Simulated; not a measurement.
# Magnetic state of CeSi3Rh from several starts, part 2 of 2

Does CeSi3Rh prefer parallel or opposed moments?

Plane-wave spin-polarised DFT; first run at PBE with U = 6 eV on Ce f; each input names its own settings.

So far, largest site moment (μB): step 2 (order 1, typed as ferro +) 0.980; step 3 (start 2: antiferro q=(0,0,1/2) +−) 0.981.

In doubt: a part-filled 4f shell, where there is one, can sit in one of many states (steps 4, 6, 7), so energies may not be the lowest and differences between runs may mislead; couplings from runs with rigid moments are approximate, which bears on exchange couplings and what follows from them; derivatives with an open 4f shell can jump between states (in some of the runs), which bears on exchange couplings and what follows from them.

## (4) Order 3, typed as antiferro q=(1/2,1/2,1/2) +−

Level of this step: PBE with U = 6 eV on Ce f; plane-wave spin-polarised DFT, collinear, default PAW files, self-consistent single point.

The density is converged from the given moments; the state reached depends on that start.

The shells start from the occupation matrices of the lowest run so far, in the hope that the orders share one orbital state.

The cell is doubled to 10 atoms to hold this order.

This run holds the same structure in another cell (a 5.750 → 11.499 Å, b 5.750 → 9.828 Å, c 11.499 → 4.221 Å, α 136.9 → 90.0°, β 136.9 → 68.5°, γ 62.6 → 31.3°).

Input file input.yaml:

```yaml
crystal:
  lattice:
    - [-4.22134684, 4.22134684, 9.8281109]
    - [0.0, 0.0, 9.8281109]
    - [0.0, 4.22134684, 0.0]
  atoms:
    - { symbol: Ce, position: [0.0, 0.00093253, 0.0], spin: 1.0 }
    - { symbol: Ce, position: [0.5, 0.00093253, 0.0], spin: -1.0 }
    - { symbol: Si, position: [0.0, 0.41697393, 0.0] }
    - { symbol: Si, position: [0.5, 0.41697393, 0.0] }
    - { symbol: Si, position: [0.5, 0.76661013, 0.5] }
    - { symbol: Si, position: [0.0, 0.76661013, 0.5] }
    - { symbol: Si, position: [0.0, 0.26661013, 0.5] }
    - { symbol: Si, position: [0.5, 0.26661013, 0.5] }
    - { symbol: Rh, position: [0.0, 0.65787328, 0.0] }
    - { symbol: Rh, position: [0.5, 0.65787328, 0.0] }
magnetization:
  spin_polarized: true
kpoints:
  mp_grid: { grid: [6, 12, 12] }
hamiltonian:
  xc: pbe
  hubbard:
    occupation_matrices:
      a0_more:
        matrix:
          - [0.01, 0.0, 0.0, 0.0, -0.0005, 0.0, 0.0]
          - [0.0, 0.0049, 0.0, 0.0, 0.0, 0.0015, 0.0]
          - [0.0, 0.0, 0.0049, 0.0, 0.0, 0.0, -0.0015]
          - [0.0, 0.0, 0.0, 0.0092, 0.0, 0.0, 0.0]
          - [-0.0005, 0.0, 0.0, 0.0, 0.9867, 0.0, 0.0]
          - [0.0, 0.0015, 0.0, 0.0, 0.0, 0.0077, 0.0]
          - [0.0, 0.0, -0.0015, 0.0, 0.0, 0.0, 0.0077]
      a0_less:
        matrix:
          - [0.0087, 0.0, 0.0, 0.0, 0.0, 0.0, 0.0]
          - [0.0, 0.0047, 0.0, 0.0, 0.0, 0.0014, 0.0]
          - [0.0, 0.0, 0.0047, 0.0, 0.0, 0.0, -0.0014]
          - [0.0, 0.0, 0.0, 0.0085, 0.0, 0.0, 0.0]
          - [0.0, 0.0, 0.0, 0.0, 0.0061, 0.0, 0.0]
          - [0.0, 0.0014, 0.0, 0.0, 0.0, 0.0071, 0.0]
          - [0.0, 0.0, -0.0014, 0.0, 0.0, 0.0, 0.0071]
    sites:
      - { site: 0, l: f, u_eff: 6.0, starting_ns: [{ spin: up, occupation_matrix: a0_more }, { spin: down, occupation_matrix: a0_less }] }
      - { site: 1, l: f, u_eff: 6.0, starting_ns: [{ spin: up, occupation_matrix: a0_less }, { spin: down, occupation_matrix: a0_more }] }
scf:
  occupations: { method: fermi_dirac, width: 0.1 }
  lower_state_search: "off"
checkpoint:
  write: ground.run
  compress: false
  write_wavefunctions: false
  write_every: 100000
```

Started as:

```
dft run input.yaml --threads 4 --pin off --max-ram 8192MiB --backend cpu --events-out ev --progress --plain --runs-dir out
```

Numbers of over 12 decimals in the logs are rounded to 6 here.

The program printed:

```text
[...]
k-point 1 ↑: bands = [... 37 lower, 12.0422, 13.1218, 13.5049, 13.7202, 14.1645, 14.4105, 14.8583, 15.1443, ... 15 higher]
  k-point 2 ↑: bands = [... 37 lower, 12.5815, 12.6469, 13.5083, 13.5084, 13.7246, 14.1935, 14.6408, 15.0917, ... 15 higher]
  k-point 153 ↓: bands = [... 37 lower, 11.0670, 11.0671, 11.6374, 11.7583, 15.1390, 15.2783, 16.5611, 16.5613, ... 15 higher]
Occupation matrices written to <dir>
[key lines of the parts left out:]
SCF converged after 14 iterations (12 of them on 52 bands)
Magnetization: 0.0000 μB (41.0000 up, 41.0000 down)
Free energy (F): -29778.289124 eV
Fermi energy:    13.643369 eV
```

Wall time 2.6 min (4 threads of Arm Neoverse V1, shared host); peak memory 2.5 GiB; 10 min of CPU time.

Site moment by atom:

```csv
atom,site moment (μB)
Ce1,0.983
Ce2,-0.983
Si3,0.004
Si4,-0.004
Si5,0.000
Si6,0.000
Si7,0.000
Si8,0.000
Rh9,0.014
Rh10,-0.014
```

The run ends antiferromagnetic, with moments up to 0.983 μB, 0.193 meV an atom below the first run in free energy.

## (5) Order 4, typed as antiferro q=(0,1/2,0) +−

To compare like with like, the orbital state of the lowest run so far is carried over.

This order needs a doubled cell of 10 atoms.

This run holds the same structure in another cell (a 11.499 → 5.750 Å, b 9.828 → 11.499 Å, c 4.221 → 5.750 Å, α 90.0 → 136.9°, β 68.5 → 136.9°, γ 31.3 → 62.6°).

Input file input.yaml:

```yaml
crystal:
  lattice:
    - [-2.11067342, 2.11067342, 4.91405545]
    - [4.22134684, -4.22134684, 9.8281109]
    - [2.11067342, 2.11067342, -4.91405545]
  atoms:
    - { symbol: Ce, position: [0.00093253, 0.000466265, 0.0], spin: 1.0 }
    - { symbol: Ce, position: [0.00093253, 0.500466265, 0.0], spin: -1.0 }
    - { symbol: Si, position: [0.41697393, 0.208486965, 0.0] }
    - { symbol: Si, position: [0.41697393, 0.708486965, 0.0] }
    - { symbol: Si, position: [0.26661013, 0.383305065, 0.5] }
    - { symbol: Si, position: [0.26661013, 0.883305065, 0.5] }
    - { symbol: Si, position: [0.76661013, 0.133305065, 0.5] }
    - { symbol: Si, position: [0.76661013, 0.633305065, 0.5] }
    - { symbol: Rh, position: [0.65787328, 0.32893664, 0.0] }
    - { symbol: Rh, position: [0.65787328, 0.82893664, 0.0] }
magnetization:
  spin_polarized: true
kpoints:
  mp_grid: { grid: [12, 6, 12] }
hamiltonian:
  xc: pbe
  hubbard:
    occupation_matrices:
      a0_more:
        matrix:
          - [0.0099, 0.0, 0.0, 0.0, -0.0002, 0.0, 0.0]
          - [0.0, 0.005, 0.0, 0.0, 0.0, 0.0015, 0.0]
          - [0.0, 0.0, 0.005, 0.0, 0.0, 0.0, -0.0015]
          - [0.0, 0.0, 0.0, 0.0091, 0.0, 0.0, 0.0]
          - [-0.0002, 0.0, 0.0, 0.0, 0.9866, 0.0, 0.0]
          - [0.0, 0.0015, 0.0, 0.0, 0.0, 0.0077, 0.0]
          - [0.0, 0.0, -0.0015, 0.0, 0.0, 0.0, 0.0077]
      a0_less:
        matrix:
          - [0.0088, 0.0, 0.0, 0.0, 0.0, 0.0, 0.0]
          - [0.0, 0.0046, 0.0, 0.0, 0.0, 0.0014, 0.0]
          - [0.0, 0.0, 0.0046, 0.0, 0.0, 0.0, -0.0014]
          - [0.0, 0.0, 0.0, 0.0086, 0.0, 0.0, 0.0]
          - [0.0, 0.0, 0.0, 0.0, 0.0062, 0.0, 0.0]
          - [0.0, 0.0014, 0.0, 0.0, 0.0, 0.0071, 0.0]
          - [0.0, 0.0, -0.0014, 0.0, 0.0, 0.0, 0.0071]
    sites:
      - { site: 0, l: f, u_eff: 6.0, starting_ns: [{ spin: up, occupation_matrix: a0_more }, { spin: down, occupation_matrix: a0_less }] }
      - { site: 1, l: f, u_eff: 6.0, starting_ns: [{ spin: up, occupation_matrix: a0_less }, { spin: down, occupation_matrix: a0_more }] }
scf:
  occupations: { method: fermi_dirac, width: 0.1 }
  lower_state_search: "off"
checkpoint:
  write: ground.run
  compress: false
  write_wavefunctions: false
  write_every: 100000
```

The program printed:

```text
[...]
k-point 2 ↑: bands = [... 37 lower, 12.1393, 12.2818, 12.5825, 13.1528, 13.5089, 13.9953, 14.9732, 15.0899, ... 7 higher]
  k-point 435 ↓: bands = [... 37 lower, 13.1181, 13.1498, 13.8335, 13.8546, 14.6530, 14.7426, 14.7563, 14.7924, ... 7 higher]
Bands: 60, of which v1, the nominal top of the filled ones, is band 41 counted from 1 (40 counted from 0)
Initial density: handed on by an earlier stage of this run
Starting moments: Σ|m| = 2 μB on 2 of 10 sites; this step starts from the density that it was given
[key lines of the parts left out:]
SCF converged after 12 iterations
Magnetization: 0.0000 μB (41.0000 up, 41.0000 down)
Free energy (F): -29778.286524 eV
Fermi energy:    13.645902 eV
```

It took 5.6 min on 4 threads; peak memory 6.1 GiB.

The run was cut off at the time limit after its SCF loop had closed; no result of it is taken.

## (6) Order 5, typed as antiferro q=(0,0,1/2) +−

The density is converged from the given moments; the state reached depends on that start.

An open shell under U can end in several orbital states, so this order is run again from the occupation matrices of the lowest run so far.

input.yaml, the sections that differ from step 5:

```yaml
crystal:
  lattice:
    - [-2.11067342, 2.11067342, 4.91405545]
    - [2.11067342, -2.11067342, 4.91405545]
    - [4.22134684, 4.22134684, -9.8281109]
  atoms:
    - { symbol: Ce, position: [0.00093253, 0.00093253, 0.0], spin: 1.0 }
    - { symbol: Ce, position: [0.00093253, 0.00093253, 0.5], spin: -1.0 }
    - { symbol: Si, position: [0.41697393, 0.41697393, 0.0] }
    - { symbol: Si, position: [0.41697393, 0.41697393, 0.5] }
    - { symbol: Si, position: [0.26661013, 0.76661013, 0.25] }
    - { symbol: Si, position: [0.26661013, 0.76661013, 0.75] }
    - { symbol: Si, position: [0.76661013, 0.26661013, 0.25] }
    - { symbol: Si, position: [0.76661013, 0.26661013, 0.75] }
    - { symbol: Rh, position: [0.65787328, 0.65787328, 0.0] }
    - { symbol: Rh, position: [0.65787328, 0.65787328, 0.5] }
kpoints:
  mp_grid: { grid: [12, 12, 6] }
# magnetization, hamiltonian, scf, checkpoint: as in step 5
```

The program printed:

```text
[...]
Crystal: 10 atoms, lattice volume = 175.135 Å³
Basis set: ecut = 420 eV, 3415 PW (Γ)
Bands: 52, of which v1, the nominal top of the filled ones, is band 41 counted from 1 (40 counted from 0)
Symmetry: 4 space group operations
[...]
k-points: 154 of 864 (time reversal used)
[...]
Starting moments: Σ|m| = 2 μB on 2 of 10 sites
[...]
k-point 1 ↑: bands = [... 37 lower, 11.7687, 11.8952, 12.0445, 13.1233, 13.7204, 14.8580, 15.4737, 16.1145, ... 15 higher]
  k-point 2 ↑: bands = [... 37 lower, 11.8187, 12.0522, 12.1399, 12.5825, 13.5088, 15.0894, 15.6501, 15.6674, ... 15 higher]
  k-point 153 ↓: bands = [... 37 lower, 12.7892, 12.8804, 13.2144, 13.2156, 14.2113, 14.2180, 14.4265, 14.5630, ... 15 higher]
Occupation matrices written to <dir>
[key lines of the parts left out:]
SCF converged after 14 iterations (12 of them on 52 bands)
Magnetization: 0.0000 μB (41.0000 up, 41.0000 down)
Free energy (F): -29778.287549 eV
Fermi energy:    13.644886 eV
```

Run time: 2.3 min. Hardware: 4 threads; peak memory 2.5 GiB; 9.1 min of CPU time.

The run ends antiferromagnetic, with moments up to 0.981 μB.

It ends on the same state as the earlier run of this order.

## (7) Start 6: ferro +

An open shell under U can end in several orbital states, so this order is run again from the occupation matrices of the lowest run so far.

input.yaml, as its differences from that of step 6:

```diff
@@ -4,14 +4,9 @@
     - [2.11067342, -2.11067342, 4.91405545]
-    - [4.22134684, 4.22134684, -9.8281109]
+    - [2.11067342, 2.11067342, -4.91405545]
   atoms:
     - { symbol: Ce, position: [0.00093253, 0.00093253, 0.0], spin: 1.0 }
-    - { symbol: Ce, position: [0.00093253, 0.00093253, 0.5], spin: -1.0 }
     - { symbol: Si, position: [0.41697393, 0.41697393, 0.0] }
-    - { symbol: Si, position: [0.41697393, 0.41697393, 0.5] }
-    - { symbol: Si, position: [0.26661013, 0.76661013, 0.25] }
-    - { symbol: Si, position: [0.26661013, 0.76661013, 0.75] }
-    - { symbol: Si, position: [0.76661013, 0.26661013, 0.25] }
-    - { symbol: Si, position: [0.76661013, 0.26661013, 0.75] }
+    - { symbol: Si, position: [0.26661013, 0.76661013, 0.5] }
+    - { symbol: Si, position: [0.76661013, 0.26661013, 0.5] }
     - { symbol: Rh, position: [0.65787328, 0.65787328, 0.0] }
-    - { symbol: Rh, position: [0.65787328, 0.65787328, 0.5] }
 magnetization:
@@ -19,3 +14,3 @@
 kpoints:
-  mp_grid: { grid: [12, 12, 6] }
+  mp_grid: { grid: [12, 12, 12] }
 hamiltonian:
@@ -44,3 +39,2 @@
       - { site: 0, l: f, u_eff: 6.0, starting_ns: [{ spin: up, occupation_matrix: a0_more }, { spin: down, occupation_matrix: a0_less }] }
-      - { site: 1, l: f, u_eff: 6.0, starting_ns: [{ spin: up, occupation_matrix: a0_less }, { spin: down, occupation_matrix: a0_more }] }
 scf:
```

The program printed:

```text
[...]
Crystal: 5 atoms, lattice volume = 87.567 Å³
Basis set: ecut = 420 eV, 1685 PW (Γ)
Bands: 26, of which v1, the nominal top of the filled ones, is band 21 counted from 1 (20 counted from 0)
Symmetry: 4 space group operations
k-points: 280 of 1728 (time reversal used)
[...]
Starting moments: Σ|m| = 1 μB on 1 of 5 sites
[...]
k-point 1 ↑: bands = [... 17 lower, 10.8679, 11.8832, 12.0613, 13.1051, 13.7136, 14.8298, 15.4632, 16.5072, ... 6 higher]
  k-point 2 ↑: bands = [... 17 lower, 10.9575, 11.8777, 12.1255, 12.5751, 13.5054, 15.0407, 16.1139, 16.4434, ... 6 higher]
  k-point 279 ↓: bands = [... 17 lower, 11.3136, 13.3272, 14.4318, 14.4318, 15.0130, 15.1858, 15.8388, 16.7756, ... 6 higher]
Occupation matrices written to <dir>
[key lines of the parts left out:]
SCF converged after 14 iterations (12 of them on 26 bands)
Magnetization: 0.9955 μB (20.9977 up, 20.0023 down)
Free energy (F): -14889.143596 eV
Fermi energy:    13.645159 eV
```

Run time: 2.1 min. Hardware: 4 threads; peak memory 1.6 GiB; 8.2 min of CPU time.

The run ends ferromagnetic, with moments up to 0.980 μB.

It ends on the same state as the earlier run of this order.

## (8) Energies of the orders

Lowest of the starts tried; no proof of the ground state. Ranking, by row:

```csv
typed order,final state,order kept,energy over the lowest (meV an atom),energy (meV a magnetic atom),largest moment (μB),net moment (μB a cell),atoms
"antiferro q=(1/2,1/2,1/2) +-",antiferromagnetic,yes,0,0,0.983,0,10
"antiferro q=(0,0,1/2) +-",antiferromagnetic,yes,0.157,0.787,0.981,0,10
ferro +,ferromagnetic,yes,0.193,0.966,0.98,0.995,5
```

## (9) Do the couplings give these energies?

Couplings from a run on the lowest state (rigid moments), for some of the shells:

```csv
pair,distance (Å),mean J (meV),range within the shell (meV)
Ce–Ce,4.22,0.0139,0
Ce–Ce,5.75,-0.0157,0
Ce–Ce,5.97,0.0582,0
Ce–Ce,8.29,-0.00983,0
Ce–Ce,8.44,0.00341,0
Ce–Ce,9.44,0.00411,0
Ce–Ce,9.83,0.00821,0
Ce–Ce,10.21,-0.0106,0
```

With E = −Σ J e·e over ordered pairs, summed pair by pair out to 11.83 Å, the orders cost (meV a magnetic atom):

```csv
typed order,self-consistent,from the couplings
"antiferro q=(1/2,1/2,1/2) +-",0.0,0.0
"antiferro q=(0,0,1/2) +-",0.8,0.5
ferro +,1.0,0.7
```

## (10) What came out

| Property | Result |
| --- | --- |
| lowest state found | antiferromagnetic (typed antiferro q=(1/2,1/2,1/2) +−) |
| largest site moment in that state | 0.983 μB |
| net moment a cell in that state | 0 μB |
| next state | antiferromagnetic, 0.787 meV a magnetic atom higher |

What this shows: Of the runs that finished, the antiferromagnetic state from the start «antiferro q=(1/2,1/2,1/2) +−» lies lowest, with moments up to 0.983 μB, 0.79 meV a magnetic atom below the next, another antiferromagnetic state. The two lowest states lie so close that the mesh, the functional or spin–orbit coupling could swap them. The moments on Ce change by no more than 1 % between the orders, so they keep their size. The couplings rank the orders as the self-consistent runs do; the largest miss is 0.243 meV, on an order at 0.787 meV. Not in the ranking, since the run did not finish: «antiferro q=(0,1/2,0) +−».

To bear in mind: Only free energies at a smearing of 0.1 eV are compared; with states at the Fermi level the differences shift at zero width. Only the starts of this study were tried; further patterns, canted and longer-period orders are not in the ranking. Computed site moments are spin alone, inside a sphere; measured ones hold the orbital part as well. The cell is a computed entry of a database, at its computed volume; whether it is the phase that this substance takes at low temperature was not checked, so the results belong to this structure alone. The program's own search for lower states was off in the run that this rests on. Compounds of Ce, Sm and Yb can be of mixed valence; a U then imposes a local moment that the real crystal need not have. Open f shells have many stationary orbital fillings and no spin–orbit coupling acts here, so the state need not be the lowest and spin-only moments miss the orbital part.

Computed beside measured:

| quantity | measured | PBE with U = 6 eV on Ce f |
| --- | --- | --- |
| moment (Ce) (μB) | 0.12 | 0.98 (+719.5 %) |

Measured values from arxiv:1309.7840 (2013).

Verdict: The moment is off by +719.5 %.

[Logs and program files are shortened in this print: banners, set-up blocks, solver, clock and traceback lines can be left out without a mark of their own.]

[Logs are printed without paths, hosts, clocks, repeated set-up lines and the standing remarks that a program may print on its own settings, such as how far it seeks lower states.]

[Hosts, paths, dates, database ids (printed as entryN), source tags and the programs' standing remarks are cut or masked in the printed files.]

[Where a cell is said to come from a database of computed structures, the database is the Materials Project.]
